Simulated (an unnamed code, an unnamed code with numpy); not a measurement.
# TlCl: doping and the phonons, part 3 of 3

Aim: how do added electrons or holes change the phonons of TlCl? The cell was relaxed beforehand at this level; its volume lies 10.9 % under that of the starting entry.

unnamed code; DFT LDA, scalar-relativistic, plane waves, PAW.

So far, highest frequency (cm⁻¹): step 4 (phonons, charge -0.2 e/cell) 143; step 8 (charge -0.02 e/cell) 162. The relaxed cell has a = 6.197 Å (conventional setting).

## Step 10: Phonons, charge 0 e/cell

input.yaml

```yaml
crystal:
  lattice:
    - [0.0, 3.0984315571, 3.0984315571]
    - [3.0984315571, 0.0, 3.0984315571]
    - [3.0984315571, 3.0984315571, 0.0]
  atoms:
    - { symbol: Tl, position: [0.0, 0.0, 0.0] }
    - { symbol: Cl, position: [0.5, 0.5, 0.5] }
kpoints:
  mp_grid: { grid: [10, 10, 10] }
hamiltonian:
  xc: lda
scf:
  occupations: { method: fermi_dirac, width: 0.1 }
  n_extra_bands: 8
output:
  eigenvalues: true
phonons:
  method: dfpt
  qmesh: [2, 2, 2]
  temperatures: { t_max: 1000, t_step: 50 }
  qpath:
    path:
      - [[0.0, 0.0, 0.0], [0.5, 0.0, 0.5], [0.625, 0.25, 0.625]]
      - [[0.375, 0.375, 0.75], [0.0, 0.0, 0.0], [0.5, 0.5, 0.5], [0.5, 0.25, 0.75], [0.5, 0.0, 0.5]]
    npoints: 10
```

Run with:

```bash
dft run input.yaml --threads 4 --pin off --max-ram 8192MiB --backend cpu --events-out ev --progress --plain --runs-dir out
```

Numbers of over 12 decimals in the logs are rounded to 6 here.

Log:

```text
[...]
Crystal: 2 atoms, lattice volume = 59.492 Å³
Basis set: ecut = 420 eV, 1211 PW (Γ), exchange–correlation on 60×60×60 points (8 copies of the dense FFT grid, shifted against one another)
Bands: 18, of which v1, the nominal top of the filled ones, is band 10 counted from 1 (9 counted from 0)
Symmetry: 48 space group operations
k-points: 47 of 1000
[...]
optical modes at Γ + LO–TO along q̂ = [0.0000, 1.0000, 0.0000]:
      ω (cm⁻¹)  modes    IR ((D/Å)²/amu)
         89.40      2             5.6761
        166.37      1             2.8380
  optical modes at Γ + LO–TO along q̂ = [0.0000, 0.0000, 1.0000]:
      ω (cm⁻¹)  modes    IR ((D/Å)²/amu)
         89.40      2             5.6761
        166.37      1             2.8380
--- Phonons (arbitrary-q DFPT): 3 irreducible q on the 2×2×2 mesh ---
[...]
interpolated dispersion: 63 rows × 6 modes
[...]
[key lines of the parts left out:]
SCF converged after 8 iterations
Free energy (F): -12192.404530 eV
Fermi energy:    5.797425 eV
```

Run time: 35 s. Hardware: 4 threads of Arm Neoverse V2, shared host; peak memory 0.83 GiB.

LO-TO term included. The phonon branches at the labelled points (cm⁻¹):

| point | branch 1 | branch 2 | branch 3 | branch 4 | branch 5 | branch 6 |
| --- | --- | --- | --- | --- | --- | --- |
| Γ | 0 | 0 | 0 | 89 | 89 | 166 |
| halfway | 29 | 29 | 52 | 106 | 106 | 136 |
| X | -14 | 12 | 12 | 70 | 82 | 82 |
| halfway | 20 | 21 | 30 | 75 | 85 | 88 |
| U | 29 | 35 | 48 | 92 | 95 | 107 |
| jump to K | 29 | 35 | 48 | 92 | 95 | 107 |
| halfway | 34 | 34 | 55 | 107 | 118 | 156 |
| Γ | 0 | 0 | 0 | 89 | 89 | 166 |
| halfway | 32 | 32 | 50 | 109 | 109 | 165 |
| L | 38 | 38 | 71 | 128 | 128 | 164 |
| halfway | 36 | 40 | 62 | 111 | 112 | 136 |
| W | 33 | 33 | 45 | 95 | 95 | 102 |
| halfway | 25 | 27 | 36 | 80 | 90 | 92 |
| X | -14 | 12 | 12 | 70 | 82 | 82 |

The phonon branches as a text plot (rows in cm⁻¹):

```
    163 |***                     *******************
    155 |   *                   *                   *
    148 |    **                *                     *
    140 |                    **                       *
    133 |      *            *
    125 |                                      ******  *
    118 |       *          * ****            **      *  *
    110 |      *          * ******          *         **
    103 |   *** *        * **    ***       *           *****
     95 | **     *      ***       ****   **              *****
     88 |*        ***  ***           ****                   ***
     80 |         ** ** *                                     ***
     72 |           ****                        ****           **
     65 |                                     **    ***
     57 |       **         ******            *         *
     50 |      *  **      *      *          *           **
     42 |    **          *  *              *       *****  ****
     35 |   *           ************      * ***************** *
     27 |  * *****  *  ****      ****      *                **
     20 |  **     **  **            *    **                   **
     12 | *         ***              *  *                      **
      5 |                               *                      *
     -3 |*                            **
    -10 |            **                                         *
         Γ           X  U|K            Γ         L        W     X
```

For the highest frequency, step 4 gave 143 cm⁻¹; this run, with charge 0 e/cell, gives 166 cm⁻¹ (+17 %).

## Step 11: Self-consistent run, charge 0.02 e/cell

input.yaml, the sections that differ from step 10:

```yaml
total_charge: 0.02
output:
  forces: true
  stress: true
  eigenvalues: true
  populations: true
# crystal, kpoints, hamiltonian, scf: as in step 10
# phonons: removed
```

Log:

```text
[...]
Crystal: 2 atoms, lattice volume = 59.492 Å³
Basis set: ecut = 420 eV, 1211 PW (Γ)
Bands: 18, of which v1, the nominal top of the filled ones, is band 10 counted from 1 (9 counted from 0)
Symmetry: 48 space group operations
[...]
k-points: 47 of 1000
[...]
k-point 1: bands = [... 6 lower, 0.2383, 2.4739, 2.4739, 2.7265, 10.8874, 11.4377, 11.4377, 13.2724, ... 4 higher]
  k-point 2: bands = [... 6 lower, -0.1961, 2.5348, 2.5348, 3.3180, 9.3968, 10.6189, 10.6189, 13.1372, ... 4 higher]
  k-point 46: bands = [... 6 lower, 0.1628, 1.2414, 1.5394, 3.5505, 9.1581, 9.6788, 9.7570, 13.6252, ... 4 higher]
--- Löwdin populations: 2 sites ---
  site symbol       q [e]
     0     Tl     12.7487
     1     Cl      7.2037
  spilling = 0.001382 (of n_electrons = 19.980000)
[key lines of the parts left out:]
SCF converged after 6 iterations
Free energy (F): -12192.503499 eV
Fermi energy:    4.818431 eV
P = ⅓ Tr σ = -0.1529 GPa (-1.529 kbar)
```

Wall time 0.83 s (4 threads); peak memory 0.34 GiB; 2.4 s of CPU time.

## Step 12: Phonons, charge 0.02 e/cell

input.yaml, the sections that differ from step 11:

```yaml
output:
  eigenvalues: true
phonons:
  method: dfpt
  qmesh: [2, 2, 2]
  temperatures: { t_max: 1000, t_step: 50 }
  qpath:
    path:
      - [[0.0, 0.0, 0.0], [0.5, 0.0, 0.5], [0.625, 0.25, 0.625]]
      - [[0.375, 0.375, 0.75], [0.0, 0.0, 0.0], [0.5, 0.5, 0.5], [0.5, 0.25, 0.75], [0.5, 0.0, 0.5]]
    npoints: 10
# crystal, total_charge, kpoints, hamiltonian, scf: as in step 11
```

Log:

```text
[...]
Crystal: 2 atoms, lattice volume = 59.492 Å³
Basis set: ecut = 420 eV, 1211 PW (Γ), exchange–correlation on 60×60×60 points (8 copies of the dense FFT grid, shifted against one another)
Bands: 18, of which v1, the nominal top of the filled ones, is band 10 counted from 1 (9 counted from 0)
Symmetry: 48 space group operations
k-points: 47 of 1000
[...]
k-point 46: bands = [... 6 lower, 0.1628, 1.2414, 1.5394, 3.5505, 9.1581, 9.6788, 9.7570, 13.6251, ... 4 higher]
[...]
ASR residual: 7.817e-5 → 0.000e0 eV/Å²; symmetrization residual: 9.181e-7 eV/Å²
  ASR residual per site (eV/Å²): 3.70e-5 7.82e-5
  Γ frequencies (cm⁻¹): 0.00 0.00 0.00 89.56 89.56 89.56
--- Phonons (arbitrary-q DFPT): 3 irreducible q on the 2×2×2 mesh ---
[...]
interpolated dispersion: 62 rows × 6 modes
[...]
[key lines of the parts left out:]
SCF converged after 8 iterations
Free energy (F): -12192.503500 eV
Fermi energy:    4.818427 eV
```

Wall time 21 s (4 threads); peak memory 0.81 GiB.

No LO-TO term. Phonon branches along the path, in cm⁻¹:

| point | branch 1 | branch 2 | branch 3 | branch 4 | branch 5 | branch 6 |
| --- | --- | --- | --- | --- | --- | --- |
| Γ | 0 | 0 | 0 | 90 | 90 | 90 |
| halfway | 31 | 31 | 46 | 98 | 108 | 108 |
| X | 16 | 16 | 18 | 71 | 82 | 82 |
| halfway | 23 | 31 | 32 | 77 | 85 | 90 |
| U | 32 | 42 | 48 | 93 | 96 | 109 |
| jump to K | 32 | 42 | 48 | 93 | 96 | 109 |
| halfway | 31 | 38 | 55 | 106 | 121 | 129 |
| Γ | 0 | 0 | 0 | 90 | 90 | 90 |
| halfway | 30 | 30 | 53 | 109 | 109 | 129 |
| L | 38 | 38 | 71 | 128 | 128 | 161 |
| halfway | 37 | 41 | 62 | 110 | 114 | 137 |
| W | 40 | 40 | 45 | 98 | 98 | 100 |
| halfway | 30 | 36 | 36 | 83 | 91 | 92 |
| X | 16 | 16 | 18 | 71 | 82 | 82 |

The phonon branches as a text plot (rows in cm⁻¹):

```
    158 |                                      *****
    151 |                                     *     *
    145 |                                            *
    138 |                                    *        *
    131 |                   *****           *    *     *
    124 |                    ***               ** ***
    118 |                  **   **         * **     **  *
    111 |      *          **      **        *         **
    104 |   *** *        *  ********      **           ***
     98 |  ***** *      * **      ***    **             ******
     91 |***    * **   ****         ******                  ***
     84 |        *  *****                                    * **
     77 |         **   *                                      *
     71 |           ***                        ******          **
     64 |                                     *      **
     57 |                  ******            *         *
     50 |       *         *      *          *           *
     44 |    *** *       *******  **       *          *******
     37 |   *     **    ** **** *         *   ****************
     30 |    *****     ****    ******       **               **
     24 |  **     *** **          **     ***                  **
     17 | **        ***             **   *                     **
     10 | *                          *  *
      3 |*                            **
         Γ           X  U|K            Γ         L        W     X
```

Between step 4 and this run (charge 0.02 e/cell) the value for the highest frequency moves from 143 cm⁻¹ to 161 cm⁻¹ (+13 %).

## Step 13: Self-consistent run, charge 0.08 e/cell

input.yaml, the sections that differ from step 12:

```yaml
total_charge: 0.08
output:
  forces: true
  stress: true
  eigenvalues: true
  populations: true
# crystal, kpoints, hamiltonian, scf: as in step 12
# phonons: removed
```

Log:

```text
[...]
Crystal: 2 atoms, lattice volume = 59.492 Å³
Basis set: ecut = 420 eV, 1211 PW (Γ)
Bands: 18, of which v1, the nominal top of the filled ones, is band 10 counted from 1 (9 counted from 0)
Symmetry: 48 space group operations
[...]
k-points: 47 of 1000
[...]
k-point 1: bands = [... 6 lower, 0.2372, 2.4420, 2.4420, 2.6975, 10.8992, 11.4466, 11.4466, 13.2953, ... 4 higher]
  k-point 2: bands = [... 6 lower, -0.1993, 2.5027, 2.5027, 3.2923, 9.4105, 10.6286, 10.6286, 13.1638, ... 4 higher]
  k-point 46: bands = [... 6 lower, 0.1592, 1.2246, 1.5191, 3.5241, 9.1689, 9.6810, 9.7645, 13.6413, ... 4 higher]
--- Löwdin populations: 2 sites ---
  site symbol       q [e]
     0     Tl     12.7141
     1     Cl      7.1792
  spilling = 0.001338 (of n_electrons = 19.920000)
[key lines of the parts left out:]
SCF converged after 6 iterations
Free energy (F): -12192.784275 eV
Fermi energy:    4.577344 eV
P = ⅓ Tr σ = -0.5558 GPa (-5.558 kbar)
```

Run time: 0.87 s. Hardware: 4 threads; peak memory 0.34 GiB.

## Step 14: Phonons, charge 0.08 e/cell

input.yaml, the sections that differ from step 13:

```yaml
output:
  eigenvalues: true
phonons:
  method: dfpt
  qmesh: [2, 2, 2]
  temperatures: { t_max: 1000, t_step: 50 }
  qpath:
    path:
      - [[0.0, 0.0, 0.0], [0.5, 0.0, 0.5], [0.625, 0.25, 0.625]]
      - [[0.375, 0.375, 0.75], [0.0, 0.0, 0.0], [0.5, 0.5, 0.5], [0.5, 0.25, 0.75], [0.5, 0.0, 0.5]]
    npoints: 10
# crystal, total_charge, kpoints, hamiltonian, scf: as in step 13
```

Log:

```text
[...]
Crystal: 2 atoms, lattice volume = 59.492 Å³
Basis set: ecut = 420 eV, 1211 PW (Γ), exchange–correlation on 60×60×60 points (8 copies of the dense FFT grid, shifted against one another)
Bands: 18, of which v1, the nominal top of the filled ones, is band 10 counted from 1 (9 counted from 0)
Symmetry: 48 space group operations
k-points: 47 of 1000
[...]
k-point 46: bands = [... 6 lower, 0.1592, 1.2245, 1.5190, 3.5240, 9.1689, 9.6808, 9.7644, 13.6412, ... 4 higher]
[...]
ASR residual: 1.707e-5 → 0.000e0 eV/Å²; symmetrization residual: 7.382e-7 eV/Å²
  ASR residual per site (eV/Å²): 6.45e-6 1.71e-5
  Γ frequencies (cm⁻¹): 0.00 0.00 0.00 88.92 88.92 88.92
--- Phonons (arbitrary-q DFPT): 3 irreducible q on the 2×2×2 mesh ---
[...]
interpolated dispersion: 62 rows × 6 modes
[...]
[key lines of the parts left out:]
SCF converged after 9 iterations
Free energy (F): -12192.784276 eV
Fermi energy:    4.577298 eV
```

The job ended after 21 s (4 threads; peak memory 0.81 GiB).

No LO-TO term. Phonon branches along the path, in cm⁻¹:

| point | branch 1 | branch 2 | branch 3 | branch 4 | branch 5 | branch 6 |
| --- | --- | --- | --- | --- | --- | --- |
| Γ | 0 | 0 | 0 | 89 | 89 | 89 |
| halfway | 31 | 31 | 46 | 98 | 105 | 105 |
| X | 23 | 23 | 37 | 74 | 82 | 82 |
| halfway | 27 | 34 | 40 | 81 | 85 | 89 |
| U | 32 | 44 | 49 | 94 | 97 | 106 |
| jump to K | 32 | 44 | 49 | 94 | 97 | 106 |
| halfway | 29 | 38 | 55 | 105 | 117 | 123 |
| Γ | 0 | 0 | 0 | 89 | 89 | 89 |
| halfway | 29 | 29 | 53 | 108 | 108 | 123 |
| L | 36 | 36 | 72 | 125 | 125 | 151 |
| halfway | 36 | 41 | 62 | 110 | 112 | 130 |
| W | 42 | 42 | 44 | 99 | 99 | 99 |
| halfway | 33 | 37 | 42 | 86 | 90 | 91 |
| X | 23 | 23 | 37 | 74 | 82 | 82 |

The phonon branches as a text plot (rows in cm⁻¹):

```
    148 |                                      *****
    142 |                                     *     *
    136 |                                            *
    129 |                    ***             *        *
    123 |                   *  **           *  ******  *
    117 |                  **** **            *     **  *
    110 |                      * *         ***        **
    104 |    ****        ****** ****      **           ***
     98 |  ***** *      * **      ***    **             *****
     91 |***    * **   * **         ******                  ***
     85 |        *  *****                                     ***
     79 |         **   *                                      **
     73 |           ***                         ****            *
     66 |                                     **    **
     60 |                   ****             *        **
     54 |                  *    *           *           *
     47 |      *****     ****    *         *             **
     41 |    **     *  ***   ***  **                ************
     35 |   *   *    *** ****** **        *  ************   *** *
     28 |    *** ***  ***      ******      **                 **
     22 |  **       ***           ***    **                     *
     16 | **                        **  **
      9 | *                          *  *
      3 |*                            **
         Γ           X  U|K            Γ         L        W     X
```

Between step 4 and this run (charge 0.08 e/cell) the value for the highest frequency moves from 143 cm⁻¹ to 151 cm⁻¹ (+6 %).

## Step 15: Self-consistent run, charge 0.2 e/cell

input.yaml, the sections that differ from step 14:

```yaml
total_charge: 0.2
output:
  forces: true
  stress: true
  eigenvalues: true
  populations: true
# crystal, kpoints, hamiltonian, scf: as in step 14
# phonons: removed
```

Log:

```text
[...]
Crystal: 2 atoms, lattice volume = 59.492 Å³
Basis set: ecut = 420 eV, 1211 PW (Γ)
Bands: 18, of which v1, the nominal top of the filled ones, is band 10 counted from 1 (9 counted from 0)
Symmetry: 48 space group operations
[...]
k-points: 47 of 1000
[...]
k-point 1: bands = [... 6 lower, 0.2354, 2.3769, 2.3769, 2.6386, 10.9234, 11.4650, 11.4650, 13.3401, ... 4 higher]
  k-point 2: bands = [... 6 lower, -0.2055, 2.4371, 2.4371, 3.2403, 9.4383, 10.6485, 10.6485, 13.2159, ... 4 higher]
  k-point 46: bands = [... 6 lower, 0.1521, 1.1894, 1.4768, 3.4710, 9.1912, 9.6853, 9.7794, 13.6735, ... 4 higher]
--- Löwdin populations: 2 sites ---
  site symbol       q [e]
     0     Tl     12.6452
     1     Cl      7.1300
  spilling = 0.001253 (of n_electrons = 19.800000)
[key lines of the parts left out:]
SCF converged after 7 iterations
Free energy (F): -12193.316316 eV
Fermi energy:    4.313010 eV
P = ⅓ Tr σ = -1.2816 GPa (-12.816 kbar)
```

Wall time 0.88 s (4 threads); peak memory 0.34 GiB; 2.5 s of CPU time.

## Step 16: Phonons, charge 0.2 e/cell

input.yaml, the sections that differ from step 15:

```yaml
output:
  eigenvalues: true
phonons:
  method: dfpt
  qmesh: [2, 2, 2]
  temperatures: { t_max: 1000, t_step: 50 }
  qpath:
    path:
      - [[0.0, 0.0, 0.0], [0.5, 0.0, 0.5], [0.625, 0.25, 0.625]]
      - [[0.375, 0.375, 0.75], [0.0, 0.0, 0.0], [0.5, 0.5, 0.5], [0.5, 0.25, 0.75], [0.5, 0.0, 0.5]]
    npoints: 10
# crystal, total_charge, kpoints, hamiltonian, scf: as in step 15
```

Log:

```text
[...]
Crystal: 2 atoms, lattice volume = 59.492 Å³
Basis set: ecut = 420 eV, 1211 PW (Γ), exchange–correlation on 60×60×60 points (8 copies of the dense FFT grid, shifted against one another)
Bands: 18, of which v1, the nominal top of the filled ones, is band 10 counted from 1 (9 counted from 0)
Symmetry: 48 space group operations
k-points: 47 of 1000
[...]
k-point 46: bands = [... 6 lower, 0.1522, 1.1895, 1.4770, 3.4711, 9.1913, 9.6856, 9.7796, 13.6737, ... 4 higher]
[...]
ASR residual: 1.048e-5 → 0.000e0 eV/Å²; symmetrization residual: 1.111e-6 eV/Å²
  ASR residual per site (eV/Å²): 9.80e-6 1.05e-5
  Γ frequencies (cm⁻¹): 0.00 0.00 0.00 85.33 85.33 85.33
--- Phonons (arbitrary-q DFPT): 3 irreducible q on the 2×2×2 mesh ---
[...]
interpolated dispersion: 62 rows × 6 modes
[...]
[key lines of the parts left out:]
SCF converged after 10 iterations
Free energy (F): -12193.316317 eV
Fermi energy:    4.313196 eV
```

The job ended after 21 s (4 threads; peak memory 0.82 GiB; 80 s of CPU time).

## Step 17: The series

This step: DFT LDA, scalar-relativistic, plane waves, PAW (unnamed code with numpy post-processing).

At the cell of the ground state; adiabatic phonons, no LO-TO term. Series, by row:

| cell charge x on a uniform background (positive: holes) (e/cell) | carriers (cm^-3) | pressure change (GPa) | gap between the band sets (eV) | Fermi level - valence top (eV) | largest force component (eV/Å) | highest Γ mode (cm⁻¹) | lowest optical Γ mode (cm⁻¹) | lowest mode off Γ (cm⁻¹) |
| --- | --- | --- | --- | --- | --- | --- | --- | --- |
| -0.2 | 3.36e21 | -0.13 | 1.668 | 2.429 | 0 | 102.7 | 102.7 | -16.2 |
| -0.08 | 1.34e21 | -0.102 | 1.702 | 2.126 | 0 | 95.8 | 95.8 | 6.8 |
| -0.02 | 3.36e20 | -0.036 | 1.72 | 1.889 | 0 | 91.3 | 91.3 | -8.4 |
| 0 | 0 | -0.001 | 1.725 | - | 0 | 89.4 | 89.4 | -13.9 |
| 0.02 | 3.36e20 | -0.151 | 1.741 | -0.093 | 0 | 89.6 | 89.6 | 16.2 |
| 0.08 | 1.34e21 | -0.553 | 1.789 | -0.3065 | 0 | 88.9 | 88.9 | 23 |
| 0.2 | 3.36e21 | -1.279 | 1.884 | -0.5153 | 0 | 85.3 | 85.3 | 29.3 |

Frequency against cell charge x on a uniform background (positive: holes):

| cell charge x on a uniform background (positive: holes) (e/cell) | highest Γ mode (cm⁻¹) | lowest optical Γ mode (cm⁻¹) | lowest mode off Γ (cm⁻¹) |
| --- | --- | --- | --- |
| -0.200 | 103 | 103 | -16.2 |
| -0.080 | 95.8 | 95.8 | 6.8 |
| -0.020 | 91.3 | 91.3 | -8.4 |
| 0.000 | 89.4 | 89.4 | -13.9 |
| 0.020 | 89.6 | 89.6 | 16.2 |
| 0.080 | 88.9 | 88.9 | 23 |
| 0.200 | 85.3 | 85.3 | 29.3 |

## Step 18: Results

```
cell charge x on a uniform background (positive: holes) (e/cell), first and last : -0.2 and 0.2
pressure change (GPa), first and last                                            : -0.13 and -1.279
gap between the band sets (eV), first and last                                   : 1.668 and 1.884
Fermi level - valence top (eV), first and last                                   : 2.429 and -0.5153
highest Γ mode (cm⁻¹), first and last                                            : 102.7 and 85.3
lowest optical Γ mode (cm⁻¹), first and last                                     : 102.7 and 85.3
lowest mode off Γ (cm⁻¹), first and last                                         : -16.2 and 29.3
```

In words: With electrons at 3.4e21 cm⁻³ the highest zone-centre frequency rises by 14.9 %. With holes at 3.4e21 cm⁻³ the highest zone-centre frequency falls by 4.6 %. The highest zone-centre frequency goes from 89 to 85 cm⁻¹ at the last point. Frequencies are ranked by size, not followed by pattern, so where modes cross a single mode can soften far more than these figures show. The ions stay at the places of the neutral crystal. The added charge is neutralised by a uniform background, so no dopant atoms are present, and the pressure of such a cell depends on that convention. Spin–orbit coupling is left out, which can shift and split bands of the heavier elements.

[Launcher and loader lines and one remark on files are left out of these logs.]

[Logs are printed without paths, hosts, clocks, repeated set-up lines and the standing remarks that a program may print on its own settings, such as how far it seeks lower states.]

[Hosts, paths, dates, database ids (printed as entryN), source tags and the programs' standing remarks are cut or masked in the printed files.]
